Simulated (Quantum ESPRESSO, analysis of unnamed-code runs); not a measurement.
Entries from a set of simulations; values are calculated unless marked as measured.

## Vibrations at H_i in AlClO (Pmmn) from displaced atoms (Quantum ESPRESSO)

The cell holds 49 atoms: 16 Al, 16 Cl, 16 O and 1 H. Its edges and angles: a = 9.602 Å, b = 9.602 Å, c = 8.229 Å, α = 90.0°, β = 90.0°, γ = 81.5°. It derives from AlClO. Nearest the centre at fractional (0.571, 0.429, 0.566): Cl41 at 1.28 Å, H49 at 2.14 Å, Cl30 at 2.48 Å, Al25 at 2.89 Å, Cl31 at 2.90 Å, Cl44 at 2.93 Å, Cl6 at 3.62 Å, O33 at 3.70 Å. The cell carries charge +1.

| Item | Value |
| --- | --- |
| method | Quantum ESPRESSO plane-wave DFT, PBEsol, PseudoDojo 0.4.1 SR PBEsol standard potentials; relaxation of all atoms of a defect supercell at fixed charge in a uniform background (and 2 further levels or steps) |
| program | Quantum ESPRESSO 7.5 and analysis of the unnamed code runs 0.2.0 |
| settings of one run | cutoff 1142.88 eV, 136 bands, potential files O: O.upf, Al: Al.upf, H: H.upf, Cl: Cl.upf, valence O: 6.0, Al: 3.0, H: 1.0, Cl: 7.0 e, potential kinds O: nc, Al: nc, H: nc, Cl: nc |
| cost | 31 runs, 57 min in all on 4 MPI ranks of Arm Neoverse V1, shared host (the runs of this entry) |
| notes | The cell carries charge +1 in a uniform background. Limits: harmonic modes at zero temperature, one cell at the zone centre, and PBEsol’s own bond lengths, which move frequencies by a few per cent; hydrogen in a bridge or a short hydrogen bond is strongly anharmonic, and modes on the outer displaced atoms depend on the cut. |
| atoms displaced | 5 |
| highest modes | 1093, 838, 804, 692 cm⁻¹ |
| highest mode lies on | H49, share 0.95 |

The highest mode lies at 1093 cm⁻¹, with a share of 0.95 on H49. In the relaxed cell the nearest neighbours of H49 are Cl41 at 1.50 Å, Cl6 at 1.66 Å and O33 at 2.74 Å.

[Hosts, paths, dates, database ids (printed as entryN), source tags and the programs' standing remarks are cut or masked in the printed files.]
